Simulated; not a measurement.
# Collinear magnetic orders of DySi2Ir2

A self-consistent run ends on one state, which hangs on the start. Several orders of DySi2Ir2 are therefore started and their energies compared.

Method: PBE with U = 6 eV on Dy f; plane-wave spin-polarised DFT, collinear, default PAW files, self-consistent single point.

The database entry behind the starting cell has ideal inner coordinates that were not refined, so it need not match the best structure at ambient conditions.

In doubt: a part-filled 4f shell, where there is one, can sit in one of many states, so energies may not be the lowest and differences between runs may mislead.

**1. Starting point**

The structure is tetragonal, space group I4/mmm (No. 139). The conventional cell has a = 4.045 Å, b = 4.045 Å, c = 9.907 Å, α = 90.00°, β = 90.00°, γ = 90.00°. Dy has 10 Si at 3.12 to 3.72 Å and 8 Ir at 3.20 Å nearest. Nearest to Si lie 4 Ir at 2.37 Å and 1 Si at 2.48 Å and 5 Dy at 3.12 to 3.72 Å. Nearest to Ir lie 4 Si at 2.37 Å and 4 Ir at 2.86 Å and 4 Dy at 3.20 Å. Farther neighbours are not listed.

As a file:

```cif
data_structure
_symmetry_space_group_name_H-M 'I4/mmm'
_symmetry_Int_Tables_number 139
_cell_length_a 4.0450
_cell_length_b 4.0450
_cell_length_c 9.9070
_cell_angle_alpha 90.000
_cell_angle_beta 90.000
_cell_angle_gamma 90.000
_cell_volume 162.10
loop_
_atom_site_label
_atom_site_type_symbol
_atom_site_symmetry_multiplicity
_atom_site_Wyckoff_symbol
_atom_site_fract_x
_atom_site_fract_y
_atom_site_fract_z
_atom_site_occupancy
Dy1 Dy 2 a 0.00000 0.00000 0.00000 1
Si1 Si 4 e 0.00000 0.00000 0.37500 1
Ir1 Ir 4 d 0.00000 0.50000 0.25000 1
```

**2. Run 1 (ferro +)**

The density is converged from the given moments; the state reached depends on that start.

All moments start parallel, the simplest order.

Input file input.yaml:

```yaml
crystal:
  lattice:
    - [-2.0225, 2.0225, 4.9535]
    - [2.0225, -2.0225, 4.9535]
    - [2.0225, 2.0225, -4.9535]
  atoms:
    - { symbol: Dy, position: [0.0, 0.0, 0.0], spin: 5.0 }
    - { symbol: Si, position: [0.375, 0.375, 0.0] }
    - { symbol: Si, position: [0.625, 0.625, 0.0] }
    - { symbol: Ir, position: [0.75, 0.25, 0.5] }
    - { symbol: Ir, position: [0.25, 0.75, 0.5] }
magnetization:
  spin_polarized: true
kpoints:
  mp_grid: { grid: [12, 12, 12] }
hamiltonian:
  xc: pbe
  hubbard: { sites: [{ species: Dy, l: f, u_eff: 6.0 }] }
scf:
  occupations: { method: fermi_dirac, width: 0.15 }
checkpoint:
  write: ground.run
  compress: false
  write_wavefunctions: false
  write_every: 100000
```

Started as:

```sh
$ dft run input.yaml --threads 4 --pin off --max-ram 8192MiB --backend cpu --events-out ev --progress --plain --runs-dir out
```

Numbers of over 12 decimals in the logs are rounded to 6 here.

The program printed:

```text
Dy: projections on atomic orbitals take those of the free atom [Kr 4d10] 4f10 5s2 5p6 5d0 6s2, of charge +0.00 (hamiltonian.pseudopotentials.projection_atoms); the dataset's partial waves leave at most 3.1e-4 of an orbital's norm unspanned inside its sphere
Si: projections on atomic orbitals take those of the free atom [Ne] 3s2 3p2, of charge +0.00 (hamiltonian.pseudopotentials.projection_atoms); the dataset's partial waves leave at most 6.1e-8 of an orbital's norm unspanned inside its sphere
Ir: projections on atomic orbitals take those of the free atom [Kr 4d10 4f14] 5s2 5p6 5d7 6s2, of charge +0.00 (hamiltonian.pseudopotentials.projection_atoms); the dataset's partial waves leave at most 8.4e-5 of an orbital's norm unspanned inside its sphere
band count auto-derived: 42 (N_el = 62.0; filled up to band 31; 41 by the electrons, moments and atoms)
Engine: dft, aarch64-unknown-linux-gnu
Pseudopotentials: kind: paw
Pseudopotential: Dy, paw, valence charge 20, recommended cutoff 420 eV (normal), Dy.paw
Pseudopotential: Si, paw, valence charge 4, recommended cutoff 420 eV (normal), Si.paw
Pseudopotential: Ir, paw, valence charge 17, recommended cutoff 420 eV (normal), Ir.paw
Functional definition: PBE
  parameter kappa = 0.804
  parameter beta = 0.066725
  exchange = pbe_x(kappa = kappa, mu = beta*pi^2/3)
  correlation = pbe_c(beta = beta)
Crystal: 5 atoms, lattice volume = 81.049 Å³
Basis set: ecut = 420 eV, 1621 PW (Γ)
Bands: 43, of which v1, the nominal top of the filled ones, is band 31 counted from 1 (30 counted from 0)
Symmetry: 16 space group operations
Space group: I4/mmm (ITA 139), of the structure as read, at distance tolerance 4.3e-5 Å
Magnetic group: BNS 139.531 (UNI 1191), of the structure as read, at distance tolerance 4.3e-5 Å
k-points: 163 of 1728
Non-local potential: Dy, projectors of the file, l = 0: 3, l = 1: 2, l = 2: 2, l = 3: 3
Non-local potential: Si, projectors of the file, l = 0: 2, l = 1: 2, l = 2: 2
Non-local potential: Ir, projectors of the file, l = 0: 3, l = 1: 2, l = 2: 2, l = 3: 1
PAW form: soft (Blöchl's): semilocal exchange-correlation on the pseudo side does not see the compensation charge
PAW one-centre angular grid: Dy, 590 points (default); XC on 64 Gauss nodes
PAW one-centre angular grid: Si, 110 points (default); XC on 64 Gauss nodes
PAW one-centre angular grid: Ir, 590 points (default); XC on 64 Gauss nodes
Initial density: superposition of atomic densities (chi_scale 0.1, normalization cell, long waves kept (reshape's long-wave potential 0.00 eV rms))
Initial wavefunctions: pseudopotential atomic-orbital guess
Functional: x = pbe(κ = 0.804, μ = 0.219515), c = pbe(β = 0.066725)
SCF iter   1: F=—  HF=-35754.770641 eV  |F-HF|=—  |Δ(HF+E_count)|=         —  Δρ=5.82e-2 (↑5.82e-2 ↓5.51e-2)  dr2=1.88e1  dr2_m=3.17e-1  M=4.920 μB ∫|m|=4.976 μB  β_m=0.30  ethr=3.10e-3  ⟨swp⟩=5.8  Hψ=59150  notcnv=0  defer=210
preconditioner: auto → Kerker (q_TF=auto, 2.609 Å⁻¹)  [metal: Δε(μ)=0.003 eV  Ē_g=11.386 eV  σ=0.150 eV  W_gap=0.00  n_scr=32 (ndim 8)  ℏωp=27.4 eV  f_vac=0.000  D(μ)=2.38/eV (n_scr^D=14)]
spin=Collinear: Kerker preconditioning applied to the charge; magnetization (m = ρ↑ − ρ↓) channel mixes plain (no charge-response kernel on spin).
SCF iter   2: F=—  HF=-35752.351231 eV  |F-HF|=—  |Δ(HF+E_count)|=    2.42e0  Δρ=3.14e-2 (↑2.98e-2 ↓3.14e-2)  dr2=3.74e0  dr2_m=2.03e-1  M=4.923 μB ∫|m|=4.970 μB  β_m=0.43  ethr=3.10e-3  ⟨swp⟩=2.6  Hψ=23224  notcnv=0  defer=1
SCF iter   3: F=—  HF=-35751.844296 eV  |F-HF|=—  |Δ(HF+E_count)|=   5.07e-1  Δρ=2.26e-2 (↑1.10e-2 ↓2.26e-2)  dr2=2.82e-1  dr2_m=1.45e-1  M=5.052 μB ∫|m|=5.098 μB  β_m=0.72  ethr=3.10e-3  ⟨swp⟩=2.9  Hψ=24070  notcnv=0
SCF iter   4: F=—  HF=-35752.153311 eV  |F-HF|=—  |Δ(HF+E_count)|=   3.09e-1  Δρ=8.19e-3 (↑3.52e-3 ↓8.19e-3)  dr2=6.40e-2  dr2_m=1.62e-2  M=5.093 μB ∫|m|=5.146 μB  β_m=0.86  ethr=4.55e-4  ⟨swp⟩=2.0  Hψ=24107  notcnv=0
SCF iter   5: F=—  HF=-35752.161716 eV  |F-HF|=—  |Δ(HF+E_count)|=   8.40e-3  Δρ=5.08e-3 (↑2.20e-3 ↓5.08e-3)  dr2=4.07e-2  dr2_m=2.70e-3  M=5.096 μB ∫|m|=5.152 μB  β_m=0.71  ethr=1.03e-4  ⟨swp⟩=2.1  Hψ=22883  notcnv=0
SCF iter   6: F=—  HF=-35752.155026 eV  |F-HF|=—  |Δ(HF+E_count)|=   6.69e-3  Δρ=1.23e-3 (↑8.76e-4 ↓1.23e-3)  dr2=8.37e-3  dr2_m=1.30e-4  M=5.098 μB ∫|m|=5.155 μB  β_m=0.85  ethr=6.57e-5  ⟨swp⟩=2.0  Hψ=21390  notcnv=0
SCF iter   7: F=—  HF=-35752.153076 eV  |F-HF|=—  |Δ(HF+E_count)|=   1.95e-3  Δρ=3.69e-4 (↑2.61e-4 ↓3.69e-4)  dr2=1.03e-3  dr2_m=1.10e-5  M=5.096 μB ∫|m|=5.152 μB  β_m=0.93  ethr=1.35e-5  ⟨swp⟩=2.0  Hψ=21190  notcnv=0
SCF iter   8: F=—  HF=-35752.153757 eV  |F-HF|=—  |Δ(HF+E_count)|=   6.81e-4  Δρ=6.10e-4 (↑9.19e-5 ↓6.10e-4)  dr2=3.22e-4  dr2_m=6.66e-5  M=5.091 μB ∫|m|=5.146 μB  β_m=0.96  ethr=1.66e-6  ⟨swp⟩=2.0  Hψ=22019  notcnv=0
SCF iter   9: F=—  HF=-35752.153693 eV  |F-HF|=—  |Δ(HF+E_count)|=   6.37e-5  Δρ=5.05e-5 (↑2.57e-5 ↓5.05e-5)  dr2=3.23e-6  dr2_m=4.29e-7  M=5.089 μB ∫|m|=5.144 μB  β_m=0.98  ethr=5.19e-7  ⟨swp⟩=2.0  Hψ=22776  notcnv=0
Symmetry: 8 space group operations
k-points: 280 of 1728
Initial density: handed on by an earlier stage of this run
SCF iter   1: F=—  HF=-35752.164264 eV  |F-HF|=—  |Δ(HF+E_count)|=         —  Δρ=1.78e-2 (↑3.28e-4 ↓1.78e-2)  dr2=3.91e-2  dr2_m=5.95e-2  M=5.073 μB ∫|m|=5.138 μB  ethr=1.61e-6  ⟨swp⟩=6.9  Hψ=140018  notcnv=0  defer=760
iteration 1: the SCF starts in the orbital order of the open f shells that the search before it chose, by its bands or by converging an SCF in each of two, with that order's moments; the next order that was found lies 1 meV higher
preconditioner: auto → Kerker (q_TF=auto, 2.609 Å⁻¹)  [metal: Δε(μ)=0.009 eV  Ē_g=11.218 eV  σ=0.150 eV  W_gap=0.02  n_scr=32 (ndim 8)  ℏωp=27.4 eV  f_vac=0.000  D(μ)=1.61/eV (n_scr^D=10)]
spin=Collinear: Kerker preconditioning applied to the charge; magnetization (m = ρ↑ − ρ↓) channel mixes plain (no charge-response kernel on spin).
SCF iter   2: F=—  HF=-35752.176098 eV  |F-HF|=—  |Δ(HF+E_count)|=         —  Δρ=1.25e-3 (↑1.25e-3 ↓9.26e-4)  dr2=5.63e-3  dr2_m=8.20e-5  M=5.071 μB ∫|m|=5.139 μB  β_m=0.30  ethr=1.61e-6  ⟨swp⟩=4.0  Hψ=64172  notcnv=0
Mixer restart at iter 2: flushing history
SCF iter   3: F=—  HF=-35752.175383 eV  |F-HF|=—  |Δ(HF+E_count)|=   7.15e-4  Δρ=7.87e-4 (↑7.87e-4 ↓5.59e-4)  dr2=2.08e-3  dr2_m=3.96e-5  M=5.071 μB ∫|m|=5.139 μB  β_m=0.47  ethr=1.61e-6  ⟨swp⟩=2.2  Hψ=37386  notcnv=0
SCF iter   4: F=—  HF=-35752.174994 eV  |F-HF|=—  |Δ(HF+E_count)|=   3.89e-4  Δρ=2.57e-4 (↑2.57e-4 ↓1.75e-4)  dr2=2.76e-4  dr2_m=5.47e-6  M=5.072 μB ∫|m|=5.140 μB  β_m=0.53  ethr=1.61e-6  ⟨swp⟩=2.1  Hψ=33012  notcnv=0
SCF iter   5: F=—  HF=-35752.174928 eV  |F-HF|=—  |Δ(HF+E_count)|=   6.61e-5  Δρ=7.84e-5 (↑6.52e-5 ↓7.84e-5)  dr2=3.74e-5  dr2_m=2.66e-7  M=5.072 μB ∫|m|=5.141 μB  β_m=0.62  ethr=4.45e-7  ⟨swp⟩=2.2  Hψ=36359  notcnv=0
SCF iter   6: F=—  HF=-35752.174923 eV  |F-HF|=—  |Δ(HF+E_count)|=   4.80e-6  Δρ=4.31e-5 (↑3.69e-5 ↓4.31e-5)  dr2=6.77e-6  dr2_m=7.00e-8  M=5.072 μB ∫|m|=5.141 μB  β_m=0.81  ethr=6.03e-8  ⟨swp⟩=2.2  Hψ=36668  notcnv=0
SCF iter   7: F=—  HF=-35752.174924 eV  |F-HF|=—  |Δ(HF+E_count)|=   5.98e-7  Δρ=1.48e-5 (↑8.73e-6 ↓1.48e-5)  dr2=4.55e-7  dr2_m=1.80e-8  M=5.072 μB ∫|m|=5.141 μB  β_m=0.91  ethr=1.09e-8  ⟨swp⟩=2.0  Hψ=37935  notcnv=0
SCF iter   8: F=—  HF=-35752.174924 eV  |F-HF|=—  |Δ(HF+E_count)|=   1.50e-7  Δρ=5.07e-6 (↑2.30e-6 ↓5.07e-6)  dr2=3.06e-8  dr2_m=3.69e-9  M=5.072 μB ∫|m|=5.141 μB  β_m=0.95  ethr=1.61e-10  ⟨swp⟩=3.9  Hψ=91412  notcnv=0
SCF iter   9: F=-35752.174924 eV  HF=-35752.174924 eV  |F-HF|=5.04e-8  |Δ(HF+E_count)|=   1.87e-7  Δρ=2.64e-6 (↑7.55e-7 ↓2.64e-6)  dr2=2.17e-9  dr2_m=1.46e-9  M=5.072 μB ∫|m|=5.141 μB  ethr=4.93e-11  ⟨swp⟩=3.5  Hψ=56640  notcnv=0
SCF 1 converged in 9 iterations: F = -35752.174924 eV  dr2 = 2.17e-9
  greatest PAW one-centre occupation: 1.000 electrons in one spin orbital (limit 2), on the Dy atom at site 0 (counted from 0), in its partial waves of l = 0
SCF converged after 18 iterations (9 of them in the search for the orbital order of the open f shells)
Magnetization: 5.0716 μB (33.5358 up, 28.4642 down)
Absolute magnetization: 5.1392 μB (∫|ρ↑−ρ↓|, with the PAW one-centre terms)
Spin contamination: 0.0931 ħ² per cell (⟨S²⟩ above its minimum at these occupations)
Per-site moments (μB) at R_I (Å): [(5.042341, 1.285689), (-0.00496828, 0.978250), (-0.00496828, 0.978250), (-0.00539931, 0.978250), (-0.00539931, 0.978250)]
Free energy (F): -35752.174924 eV
Harris-Foulkes:  -35752.174924 eV  (|F-HF|=5.04e-8)
Internal energy: -35752.053306 eV  (E = F + TS)
E sigma→0 (E₀):  -35752.114115 eV
Entropy (-TS):   -0.121619 eV (-24.324 meV/atom)
Fermi energy:    17.763714 eV
--- Per-component energies (eV) ---
  E_band       = -299.207366
  E_kinetic    = 1717.229402
  E_local      = -6577.954202  (includes V_loc(G=0)·N_el)
  E_nonlocal   = 942.063134
  E_hartree    = 2672.363539
  E_xc         = -840.889085
  E_vxc        = -919.201765  (∫ρ·V_xc dr)
  E_hubbard    = 0.212897  (on-site DFT+U / exact-exchange correction)
  E_vhub       = -26.616210  (the Hubbard potential's part of the band-sum identity)
  E_paw        = -26367.035289  (= ΣΔE_a)
  E_vpaw       = -779.458371  (= ΣTr[D̂ρ^β])
  E_aug_tail   = 0.000164  (compensation charges beyond the density's cutoff)
  E_ewald      = -7298.043866
  E_smearing   = -0.121619  (= −TS)
  E_closure    = -0.000000  (closes the sum)
  Σ components = -35752.174924   (vs F -35752.174924, Δ=0.00e0)
--- Band table (eV; the first three rows and the last of 560) ---
  k-point 0 ↑: bands = [... 27 lower, 14.7795, 15.2857, 15.6178, 16.3804, 16.3843, 16.4586, 16.9486, 18.3259, ... 8 higher]
  k-point 1 ↑: bands = [... 27 lower, 15.1537, 15.2169, 15.6333, 16.1515, 16.2740, 16.3342, 16.9093, 18.4514, ... 8 higher]
  k-point 2 ↑: bands = [... 27 lower, 15.1306, 15.5354, 15.5467, 15.7255, 15.8400, 16.2503, 16.8262, 18.2315, ... 8 higher]
  k-point 279 ↓: bands = [... 27 lower, 17.5097, 18.3243, 18.8519, 19.0370, 19.4842, 19.5211, 19.6324, 20.0453, ... 8 higher]
Occupation matrices written to <dir>
```

The job ended after 2.2 min (4 threads of Arm Neoverse V1, shared host; peak memory 1.7 GiB; 8.1 min of CPU time).

The column dr2 measures how far the density is from self-consistency, as an energy; F and HF (Harris–Foulkes) agree once it is small.

Site moment by atom:

| atom | site moment (μB) |
| --- | --- |
| Dy1 | 5.04 |
| Si2 | 0.00 |
| Si3 | 0.00 |
| Ir4 | -0.01 |
| Ir5 | -0.01 |

The run ends ferromagnetic, with moments up to 5.04 μB.

(Part 1 of 3 ends here.)

[Logs and program files are shortened in this print: banners, set-up blocks, solver, clock and traceback lines can be left out without a mark of their own.]

[Logs are printed without paths, hosts, clocks, repeated set-up lines and the standing remarks that a program may print on its own settings, such as how far it seeks lower states.]

[Hosts, paths, dates, database ids (printed as entryN), source tags and the programs' standing remarks are cut or masked in the printed files.]

[Where a cell is said to come from a database of computed structures, the database is the Materials Project.]
